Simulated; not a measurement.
# How well the gap of WO3 (P4/nmm) can be computed, part 2 of 2

Wanted: the gap of WO3 (P4/nmm) by functionals, hybrids and G0W0, carried to the basis limit, with what remains uncertain.

Density functionals, hybrids, G0W0, plane waves, PAW. Known limits of the many-body steps: not at the basis limit; no spin-orbit coupling; coarse k mesh.

So far. Step 5 (HSE06+SOC): The gap stands −0.05 eV against HSE06. Step 6 (G0W0, 4×4×6 mesh, 289 empty bands, screening to 110 eV …): The gap on the mesh goes from 0.52 eV to 1.48 eV, a correction of +0.96 eV. Between the two edge states, bare exchange in place of the xc potential would open the gap by 9.74 eV, and correlation takes back 8.78 eV.

The database entry behind the starting cell lists a temperature of 1200 K, so it need not match the best structure at ambient conditions.

In doubt: masses and optical values from hybrid runs of this build are listed as unsure (steps 11, 12), which bears on the screening that GW takes from such a start.

### Step 7. G0W0, 4×4×6 mesh, 658 empty bands, screening to 190 eV, hard PAW files

Level of this step: G0W0 on LDA, plane waves, PAW.

Bands and screening cutoff are moved together, since each hides the error of the other.

input.yaml

```yaml
crystal:
  lattice:
    - [5.3031, 0.0, 0.0]
    - [0.0, 5.3031, 0.0]
    - [0.0, 0.0, 3.9348]
  atoms:
    - { symbol: W, position: [0.5, 0.0, 0.9353061385] }
    - { symbol: W, position: [0.0, 0.5, 0.0646938615] }
    - { symbol: O, position: [0.25, 0.75, 0.0] }
    - { symbol: O, position: [0.75, 0.75, 0.0] }
    - { symbol: O, position: [0.75, 0.25, 0.0] }
    - { symbol: O, position: [0.25, 0.25, 0.0] }
    - { symbol: O, position: [0.5, 0.0, 0.4904064853] }
    - { symbol: O, position: [0.0, 0.5, 0.5095935147] }
kpoints:
  mp_grid: { grid: [4, 4, 6] }
hamiltonian:
  xc: lda
  pseudopotentials: { kind: paw, source: dft }
scf:
  occupations: { method: fixed }
gw:
  n_empty_bands: 658
  ecut_chi: 190.0
  qp_bands: [v2, c2]
  qp_kpoints: band_edges
  screening: { model: contour_deformation }
```

Started as:

```sh
$ dft run input.yaml --threads 4 --pin off --max-ram 138240MiB --backend cuda --events-out ev --progress --plain --runs-dir out --devices 1 --max-vram 26GiB
```

Numbers of over 12 decimals in the logs are rounded to 6 here.

Log:

```text
GPUs: using 1 of 1 available (devices: 1).
[...]
GPU FFT provider: cuFFT
GPU libraries: cuBLAS 13.8.2, cuFFT 12.4.0, cuSOLVER 12.3.4
Crystal: 8 atoms, lattice volume = 110.658 Å³
Basis set: ecut = 930 eV, 7099 PW (Γ)
Bands: 56, of which v1, the nominal top of the filled ones, is band 46 counted from 1 (45 counted from 0)
Symmetry: 16 space group operations
[...]
k-points: 24 of 96
[...]
1    48      9.3640   -16.2044    -4.2043   -21.2101  0.7493    10.1825    10.1654  root
[...]
23    45      6.9270   -26.2244     4.3542   -21.4865  0.6952     6.5389     6.5433  root
    23    46      6.9270   -26.2244     4.3542   -21.4865  0.6952     6.5389     6.5433  root
    23    47     11.1204   -17.1800    -4.8831   -22.9238  0.7149    12.0097    11.9810  root
    23    48     11.1204   -17.1800    -4.8831   -22.9238  0.7149    12.0097    11.9810  root
[key lines of the parts left out:]
SCF converged after 11 iterations
Free energy (F): -38583.713990 eV
Fermi energy:    7.247987 eV
```

Elapsed: 2.4 min, on 1 × NVIDIA H100 80GB HBM3 (shared by 3 runs) with 4 threads of AMD EPYC 7R13 (Zen 3), shared host; peak memory 5.3 GiB; 4.4 min of CPU time.

Numbers from this step:

* bands summed: 704
* RPA ε∞ on this mesh (eigenvalues): 4.709, 9.318, 9.318
* plane waves in the screening matrix: 653
* G0W0 gap on the mesh: 1.537 eV
* k of the valence top: 0, 0, -0.5
* k of the conduction bottom: 0, 0, 0
* starting gap on the mesh: 0.5241 eV
* least direct G0W0 gap on the computed points: 1.545 eV

Against the run with 4×4×6 mesh, 289 empty bands, screening to 110 eV, hard PAW files, the gap moves by +0.06 eV.

### Step 8. G0W0, 4×4×6 mesh, 1114 empty bands, screening to 270 eV, hard PAW files

input.yaml, as its differences from that of step 7:

```diff
@@ -22,4 +22,4 @@
 gw:
-  n_empty_bands: 658
-  ecut_chi: 190.0
+  n_empty_bands: 1114
+  ecut_chi: 270.0
   qp_bands: [v2, c2]
```

Log:

```text
GPUs: using 1 of 1 available (devices: 1).
[...]
GPU FFT provider: cuFFT
GPU libraries: cuBLAS 13.8.2, cuFFT 12.4.0, cuSOLVER 12.3.4
Crystal: 8 atoms, lattice volume = 110.658 Å³
Basis set: ecut = 930 eV, 7099 PW (Γ)
Bands: 56, of which v1, the nominal top of the filled ones, is band 46 counted from 1 (45 counted from 0)
Symmetry: 16 space group operations
[...]
k-points: 24 of 96
[...]
1    48      9.3640   -16.2044    -4.3316   -21.2101  0.7481    10.0493    10.0380  root
[...]
23    45      6.9270   -26.2244     4.1914   -21.4865  0.6928     6.3710     6.3804  root
    23    46      6.9270   -26.2244     4.1914   -21.4865  0.6928     6.3710     6.3804  root
    23    47     11.1204   -17.1800    -5.0273   -22.9238  0.7135    11.8559    11.8368  root
    23    48     11.1204   -17.1800    -5.0273   -22.9238  0.7135    11.8559    11.8368  root
[key lines of the parts left out:]
SCF converged after 11 iterations
Free energy (F): -38583.713990 eV
Fermi energy:    7.247987 eV
```

It took 5.6 min on 1 × NVIDIA H100 80GB HBM3 (shared by 3 runs) with 4 threads; peak memory 10 GiB.

Numbers from this step:

```
bands summed                                 : 1160
RPA ε∞ on this mesh (eigenvalues)            : 4.700, 9.306, 9.306
plane waves in the screening matrix          : 1123
G0W0 gap on the mesh                         : 1.589 eV
k of the valence top                         : 0, 0, -0.5
k of the conduction bottom                   : 0, 0, 0
starting gap on the mesh                     : 0.5241 eV
least direct G0W0 gap on the computed points : 1.597 eV
```

Against the run with 4×4×6 mesh, 658 empty bands, screening to 190 eV, hard PAW files, the gap moves by +0.05 eV.

### Step 9. G0W0, 4×4×6 mesh, 1861 empty bands, screening to 380 eV, hard PAW files

input.yaml, as its differences from that of step 8:

```diff
@@ -22,4 +22,4 @@
 gw:
-  n_empty_bands: 1114
-  ecut_chi: 270.0
+  n_empty_bands: 1861
+  ecut_chi: 380
   qp_bands: [v2, c2]
```

Log:

```text
GPUs: using 1 of 1 available (devices: 1).
[...]
GPU FFT provider: cuFFT
GPU libraries: cuBLAS 13.8.2, cuFFT 12.4.0, cuSOLVER 12.3.4
Crystal: 8 atoms, lattice volume = 110.658 Å³
Basis set: ecut = 930 eV, 7099 PW (Γ)
Bands: 56, of which v1, the nominal top of the filled ones, is band 46 counted from 1 (45 counted from 0)
Symmetry: 16 space group operations
[...]
k-points: 24 of 96
[...]
GPU buffer pool allocated for 162000 grid points (all kernels)
[...]
SCF iter   1: F=—  HF=-38586.012969 eV  |F-HF|=—  |Δ(HF+E_count)|=         —  Δρ=9.85e-2  dr2=8.63e0  ethr=3.10e-3  ⟨swp⟩=5.0  Hψ=5086  notcnv=0  defer=175
[...]
SCF iter  11: F=-38583.713990 eV  HF=-38583.713990 eV  |F-HF|=1.24e-9  |Δ(HF+E_count)|=   6.46e-8  Δρ=1.15e-6  dr2=1.11e-9  ethr=1.09e-10  ⟨swp⟩=11.6  Hψ=4919  notcnv=0
SCF 1 converged in 11 iterations: F = -38583.713990 eV  dr2 = 1.11e-9
[...]
G₀W₀ screening: q 1/24
[... further progress lines ...]
SCF converged after 11 iterations
Free energy (F): -38583.713990 eV
[...]
Internal energy: -38583.713990 eV  (E = F + TS)
E sigma→0 (E₀):  -38583.713990 eV
Fermi energy:    7.247987 eV
[...]
--- Band table (eV; the first three rows and the last of 24) ---
  k-point 0: bands = [... 42 lower, 5.9984, 6.0864, 6.0864, 7.2399, 7.7721, 8.6927, 8.6927, 12.1735, ... 6 higher]
  k-point 1: bands = [... 42 lower, 5.9374, 6.0876, 6.0876, 7.2419, 7.7762, 9.3640, 9.3640, 12.2863, ... 6 higher]
  k-point 2: bands = [... 42 lower, 6.0794, 6.6459, 6.6459, 7.2460, 7.7837, 10.5392, 10.5392, 12.6269, ... 6 higher]
  k-point 23: bands = [... 42 lower, 5.3692, 5.3692, 6.9270, 6.9270, 11.1204, 11.1204, 11.3253, 11.3253, ... 6 higher]
[...]
0    45      6.0864   -25.9755     4.0084   -21.3695  0.6840     5.4733     5.4888  root
     0    46      7.2399   -26.3586     4.1228   -21.6387  0.6876     6.6314     6.6428  root
     0    47      7.7721   -15.4681    -4.5043   -20.4775  0.7690     8.2829     8.2772  root
     0    48      8.6927   -15.5819    -4.3741   -20.5522  0.7590     9.2970     9.2889  root
     1    45      6.0876   -25.8904     3.9936   -21.3060  0.6834     5.4817     5.4968  root
     1    46      7.2419   -26.3658     4.1253   -21.6433  0.6876     6.6333     6.6447  root
     1    47      7.7762   -15.4618    -4.5089   -20.4760  0.7690     8.2873     8.2816  root
     1    48      9.3640   -16.2044    -4.4253   -21.2101  0.7474     9.9523     9.9443  root
     2    45      6.6459   -25.9238     4.1101   -21.1553  0.6886     5.9725     5.9875  root
     2    46      7.2460   -26.3790     4.1293   -21.6524  0.6876     6.6372     6.6486  root
     2    47      7.7837   -15.4450    -4.5169   -20.4678  0.7689     8.2953     8.2896  root
     2    48     10.5392   -16.9210    -4.8396   -22.3577  0.7255    11.1477    11.1363  root
     3    45      6.9525   -26.2410     4.0529   -21.5291  0.6915     6.2795     6.2935  root
     3    46      7.2480   -26.3852     4.1309   -21.6569  0.6876     6.6391     6.6506  root
     3    47      7.7871   -15.4342    -4.5205   -20.4608  0.7689     8.2989     8.2931  root
     3    48     11.0962   -17.2371    -5.1036   -22.9466  0.7125    11.7152    11.7021  root
     4    45      6.0716   -25.4684     4.1632   -20.7370  0.6730     5.4891     5.5034  root
     4    46      6.9634   -26.0951     4.1527   -21.3481  0.6850     6.3570     6.3691  root
     4    47      8.9877   -16.4818    -4.2866   -21.2239  0.7447     9.4483     9.4433  root
     4    48      9.2282   -16.0252    -4.4038   -21.0049  0.7517     9.8126     9.8040  root
     5    45      6.1401   -25.4917     4.1699   -20.7297  0.6765     5.5334     5.5480  root
     5    46      6.9673   -26.1088     4.1587   -21.3552  0.6849     6.3604     6.3724  root
     5    47      8.9814   -16.4296    -4.2992   -21.1867  0.7452     9.4445     9.4394  root
     5    48      9.7235   -16.1282    -4.5944   -21.3072  0.7439    10.3172    10.3081  root
[...]
20    45      5.8355   -26.2103     4.1503   -21.4083  0.6894     5.1674     5.1838  root
    20    46      5.8355   -26.2103     4.1503   -21.4083  0.6894     5.1674     5.1838  root
    20    47      8.8386   -15.7545    -4.3927   -20.7465  0.7558     9.4462     9.4379  root
    20    48      8.8386   -15.7545    -4.3927   -20.7465  0.7558     9.4462     9.4379  root
    23    45      6.9270   -26.2244     4.0739   -21.4865  0.6913     6.2487     6.2630  root
    23    46      6.9270   -26.2244     4.0739   -21.4865  0.6913     6.2487     6.2630  root
    23    47     11.1204   -17.1800    -5.1345   -22.9238  0.7124    11.7428    11.7295  root
    23    48     11.1204   -17.1800    -5.1345   -22.9238  0.7124    11.7428    11.7295  root
```

Run time: 11 min. Hardware: 1 × NVIDIA H100 80GB HBM3 (shared by 3 runs) with 4 threads; peak memory 23 GiB.

This step gave:

```
bands summed                                 : 1907
RPA ε∞ on this mesh (eigenvalues)            : 4.696, 9.303, 9.303
plane waves in the screening matrix          : 1881
q-points in the mesh                         : 96
G0W0 gap on the mesh                         : 1.627 eV
k of the valence top                         : 0, 0, -0.5
k of the conduction bottom                   : 0, 0, 0
starting gap on the mesh                     : 0.5241 eV
Z at the valence top                         : 0.6876
Z at the conduction bottom                   : 0.7690
least direct G0W0 gap on the computed points : 1.634 eV
```

Against the run with 4×4×6 mesh, 1114 empty bands, screening to 270 eV, hard PAW files, the gap moves by +0.04 eV.

Limits: finite bands, cutoff and mesh; no spin-orbit coupling; coarse k mesh. v1 is the top filled band, c1 the lowest empty one. The levels before and after the correction (eV, zero at the valence-band top of each column):

```csv
,conduction bottom,valence top
Kohn-Sham,0.52,0.00
G0W0,1.63,0.00
```

```csv
,level,occupation,energy (eV)
Kohn-Sham,Γ v2,2,-1.162
Kohn-Sham,Γ v1,2,-0.008
Kohn-Sham,Γ c1,0,0.524
Kohn-Sham,Γ c2,0,1.445
Kohn-Sham,(0 0 -0.5) v2,2,-0.295
Kohn-Sham,(0 0 -0.5) v1,2,0.000
Kohn-Sham,(0 0 -0.5) c1,0,0.539
Kohn-Sham,(0 0 -0.5) c2,0,3.848
G0W0,Γ v2,2,-1.162
G0W0,Γ v1,2,-0.008
G0W0,Γ c1,0,1.627
G0W0,Γ c2,0,2.638
G0W0,(0 0 -0.5) v2,2,-0.357
G0W0,(0 0 -0.5) v1,2,0.000
G0W0,(0 0 -0.5) c1,0,1.643
G0W0,(0 0 -0.5) c2,0,5.051
```

How the two edges are built up, in eV (the quasiparticle level is the starting level plus Σx plus Σc less Vxc):

```csv
run,edge,start,Σx,Σc,Vxc,Z,QP
335 bands,valence top,7.25,-26.39,4.70,-21.66,0.70,7.22
335 bands,conduction bottom,7.77,-15.47,-4.08,-20.48,0.77,8.70
704 bands,valence top,7.25,-26.39,4.41,-21.66,0.69,6.93
704 bands,conduction bottom,7.77,-15.47,-4.31,-20.48,0.77,8.47
1160 bands,valence top,7.25,-26.39,4.25,-21.66,0.69,6.77
1160 bands,conduction bottom,7.77,-15.47,-4.42,-20.48,0.77,8.36
1907 bands,valence top,7.25,-26.39,4.13,-21.66,0.69,6.65
1907 bands,conduction bottom,7.77,-15.47,-4.50,-20.48,0.77,8.28
```

### Step 10. G0W0@LDA, 6×6×8 mesh, 289 empty bands, screening to 110 eV, hard PAW files

Only the mesh changes. It samples the long-range screening, which converges on its own terms. Bands and cutoff differ from the step before, so it is read against an earlier run that matches them.

input.yaml, as its differences from that of step 9:

```diff
@@ -15,3 +15,3 @@
 kpoints:
-  mp_grid: { grid: [4, 4, 6] }
+  mp_grid: { grid: [6, 6, 8] }
 hamiltonian:
@@ -22,4 +22,4 @@
 gw:
-  n_empty_bands: 1861
-  ecut_chi: 380
+  n_empty_bands: 289
+  ecut_chi: 110.0
   qp_bands: [v2, c2]
```

Log:

```text
GPUs: using 1 of 1 available (devices: 1).
[...]
GPU FFT provider: cuFFT
GPU libraries: cuBLAS 13.8.2, cuFFT 12.4.0, cuSOLVER 12.3.4
Crystal: 8 atoms, lattice volume = 110.658 Å³
Basis set: ecut = 930 eV, 7099 PW (Γ)
Bands: 56, of which v1, the nominal top of the filled ones, is band 46 counted from 1 (45 counted from 0)
Symmetry: 16 space group operations
[...]
k-points: 50 of 288
[...]
1    48      9.1003   -16.0086    -3.8789   -20.9542  0.7619    10.1920    10.1670  root
[...]
49    45      6.9257   -26.2233     4.6315   -21.4870  0.7037     6.8206     6.8209  root
    49    46      6.9257   -26.2233     4.6315   -21.4870  0.7037     6.8206     6.8209  root
    49    47     11.1231   -17.1813    -4.5716   -22.9231  0.7204    12.3312    12.2933  root
    49    48     11.1231   -17.1813    -4.5716   -22.9231  0.7204    12.3312    12.2933  root
[key lines of the parts left out:]
SCF converged after 10 iterations
Free energy (F): -38583.723081 eV
Fermi energy:    7.242918 eV
```

Wall time 4.8 min (1 × NVIDIA H100 80GB HBM3 (shared by 3 runs) with 4 threads); peak memory 4.4 GiB.

Numbers from this step:

| Property | Result |
| --- | --- |
| bands summed | 335 |
| RPA ε∞ on this mesh (eigenvalues) | 4.697, 8.127, 8.127 |
| plane waves in the screening matrix | 307 |
| G0W0 gap on the mesh | 1.503 eV |
| k of the valence top | 0, 0, -0.5 |
| k of the conduction bottom | 0, 0, 0 |
| starting gap on the mesh | 0.5334 eV |
| least direct G0W0 gap on the computed points | 1.511 eV |

Against the run with 4×4×6 mesh, 289 empty bands, screening to 110 eV, hard PAW files, the gap moves by +0.02 eV.

### Step 11. G0W0@HSE06, 4×4×6 mesh, 658 empty bands, screening to 190 eV, hard PAW files

The same correction from a different start measures what one shot leaves open. Bands and cutoff differ from the step before, so it is read against an earlier run that matches them.

This step: G0W0 on HSE06, plane waves, PAW.

input.yaml, as its differences from that of step 10:

```diff
@@ -15,5 +15,5 @@
 kpoints:
-  mp_grid: { grid: [6, 6, 8] }
+  mp_grid: { grid: [4, 4, 6] }
 hamiltonian:
-  xc: lda
+  xc: hse06
   pseudopotentials: { kind: paw, source: dft }
@@ -22,4 +22,4 @@
 gw:
-  n_empty_bands: 289
-  ecut_chi: 110.0
+  n_empty_bands: 658
+  ecut_chi: 190.0
   qp_bands: [v2, c2]
```

Log:

```text
GPUs: using 1 of 1 available (devices: 1).
[...]
GPU FFT provider: cuFFT
GPU libraries: cuBLAS 13.8.2, cuFFT 12.4.0, cuSOLVER 12.3.4
Crystal: 8 atoms, lattice volume = 110.658 Å³
Basis set: ecut = 930 eV, 7099 PW (Γ)
Bands: 56, of which v1, the nominal top of the filled ones, is band 46 counted from 1 (45 counted from 0)
Symmetry: 16 space group operations
[...]
k-points: 24 of 96
[...]
1    47      8.3283   -14.9376    -4.2368   -19.4068  0.8093     8.5613     8.5608  root
     1    48      9.9715   -15.6895    -4.0900   -20.1813  0.7943    10.3751    10.3733  root
[...]
23    45      6.1915   -26.3394     3.9848   -22.4492  0.7453     6.2859     6.2861  root
    23    46      6.1915   -26.3394     3.9848   -22.4492  0.7453     6.2859     6.2861  root
    23    47     11.8725   -16.7932    -4.5627   -21.8030  0.7680    12.3228    12.3196  root
    23    48     11.8725   -16.7932    -4.5627   -21.8030  0.7680    12.3228    12.3196  root
[key lines of the parts left out:]
Free energy (F): -39168.495244 eV
Fermi energy:    6.553716 eV
```

It took 4.8 min on 1 × NVIDIA H100 80GB HBM3 (shared by 3 runs) with 4 threads; peak memory 6.4 GiB.

This step gave:

```
bands summed                                 : 704
RPA ε∞ on this mesh (eigenvalues)            : 3.707, 5.344, 5.344
plane waves in the screening matrix          : 653
G0W0 gap on the mesh                         : 1.833 eV
k of the valence top                         : 0, 0, -0.5
k of the conduction bottom                   : 0, 0, 0
starting gap on the mesh                     : 1.769 eV
least direct G0W0 gap on the computed points : 1.842 eV
```

Against the run with 4×4×6 mesh, 658 empty bands, screening to 190 eV, hard PAW files on LDA, the gap moves by +0.30 eV, while the start moved by +1.25 eV.

### Step 12. G0W0@PBE0, 4×4×6 mesh, 658 empty bands, screening to 190 eV, hard PAW files

This step: G0W0 on PBE0, plane waves, PAW.

input.yaml, as its differences from that of step 11:

```diff
@@ -17,3 +17,3 @@
 hamiltonian:
-  xc: hse06
+  xc: pbe0
   pseudopotentials: { kind: paw, source: dft }
```

Log:

```text
GPUs: using 1 of 1 available (devices: 1).
[...]
GPU FFT provider: cuFFT
GPU libraries: cuBLAS 13.8.2, cuFFT 12.4.0, cuSOLVER 12.3.4
Crystal: 8 atoms, lattice volume = 110.658 Å³
Basis set: ecut = 930 eV, 7099 PW (Γ)
Bands: 56, of which v1, the nominal top of the filled ones, is band 46 counted from 1 (45 counted from 0)
Symmetry: 16 space group operations
[...]
k-points: 24 of 96
[...]
1    47      8.6625   -14.9031    -4.1484   -19.0280  0.8221     8.6390     8.6390  root
     1    48     10.3336   -15.6531    -3.9907   -19.7773  0.8085    10.4673    10.4671  root
[...]
23    45      5.7983   -26.3471     3.8357   -22.8572  0.7617     6.1427     6.1442  root
    23    46      5.7983   -26.3471     3.8357   -22.8572  0.7617     6.1427     6.1442  root
    23    47     12.2609   -16.7729    -4.4218   -21.3821  0.7854    12.4487    12.4483  root
    23    48     12.2609   -16.7729    -4.4218   -21.3821  0.7854    12.4487    12.4483  root
[key lines of the parts left out:]
Free energy (F): -39163.992387 eV
Fermi energy:    6.159383 eV
```

It took 5.4 min on 1 × NVIDIA H100 80GB HBM3 (shared by 3 runs) with 4 threads; peak memory 6.3 GiB; 9.1 min of CPU time.

This step gave:

```
bands summed                                 : 704
RPA ε∞ on this mesh (eigenvalues)            : 3.502, 4.776, 4.776
plane waves in the screening matrix          : 653
G0W0 gap on the mesh                         : 2.049 eV
k of the valence top                         : 0, 0, -0.5
k of the conduction bottom                   : 0, 0, 0
starting gap on the mesh                     : 2.498 eV
least direct G0W0 gap on the computed points : 2.058 eV
```

Against the run with 4×4×6 mesh, 658 empty bands, screening to 190 eV, hard PAW files on HSE06, the gap moves by +0.22 eV, while the start moved by +0.73 eV.

### Step 13. The ladder

Times are wall times on 1 × NVIDIA H100 80GB HBM3 (shared by 3 runs) with 4 threads of AMD EPYC 7R13 (Zen 3), shared host, good to a factor of about two. G0W0 rows are gaps on the mesh, lowered by the amount that the mesh misses the start's edges, a rough step that assumes the same correction there.

```csv
level,gap (eV),least direct gap (eV),time
LDA,0.53,0.54,12 s
LDA+SOC,0.49,0.49,5.6 s
HSE06,1.77,1.77,31 s
HSE06+SOC,1.72,1.73,44 s
"G0W0@LDA (289 empty bands, hard PAW)",1.48,-,58 s
"G0W0@LDA (658 empty bands, hard PAW)",1.54,-,2.4 min
"G0W0@LDA (1114 empty bands, hard PAW)",1.59,-,5.6 min
"G0W0@LDA (1861 empty bands, hard PAW)",1.63,-,11 min
"G0W0@LDA (289 empty bands, 6×6×8, hard PAW)",1.50,-,4.8 min
"G0W0@HSE06 (658 empty bands, hard PAW)",1.83,-,4.8 min
"G0W0@PBE0 (658 empty bands, hard PAW)",2.05,-,5.4 min
```

### Step 14. Adding up the best estimate

```csv
term,eV,running total (eV)
"G0W0 on the mesh, top rung",1.627,1.627
"to the limit, by a line in one over the bands through the two top rungs",+0.058,1.685
shift on 6×6×8 less that on 4×4×6,+0.014,1.698
"spin-orbit change, from LDA",−0.045,1.653
```

Changes that are not added in, each against a run with equal bands and cutoff:

```csv
change,eV
start HSE06,+0.30
start PBE0,+0.51
```

### Step 15. Summary of results

```yaml
lda_gap: 0.53 eV, indirect (only 8 meV under the direct gap)
hse06: 1.77 eV
g0w0_top_rung_on_the_mesh: 1.63 eV
best_estimate_g0w0_lda_with_spin_orbit_change: 1.65 eV
gw_settings_of_the_top_rung: 4×4×6 mesh, 1861 empty bands, screening to 380 eV, hard PAW files
known_limits: one-shot GW, static lattice; coarse k mesh
```

**Reading.** The best estimate for G0W0@LDA is 1.65 eV, indirect (only 8 meV under the direct gap) by LDA+SOC, against 0.49 eV at the start (both with spin-orbit coupling). The pair of rungs below gives a limit −0.01 eV away. Of the changes left open the largest, +0.51 eV, comes from starting at PBE0. Among the functionals HSE06 comes nearest: +0.07 eV from the estimate without its spin-orbit term (1.70 eV). All runs took 37 min, 96 % of it in G0W0. The 4×4×6 mesh is coarse for this cell (its supercell is 21 Å along the shortest edge). The RPA ε∞ on it, from the LDA start, is 4.70 and 9.30; such meshes misread the long-range screening, most where the gap is narrow.

[Paths, hosts, dates, memory and timing lines, banners, echoed tables and standing remarks are left out of the program output.]

[Logs are printed without paths, hosts, clocks, repeated set-up lines and the standing remarks that a program may print on its own settings, such as how far it seeks lower states.]

[Runs of the session that timed out or met a known fault of the program may be left out.]

[Cells called generated may have been cut or substituted from an entry of the Crystallography Open Database or the Materials Project.]

[Hosts, paths, dates, database ids (printed as entryN), source tags and the programs' standing remarks are cut or masked in the printed files.]
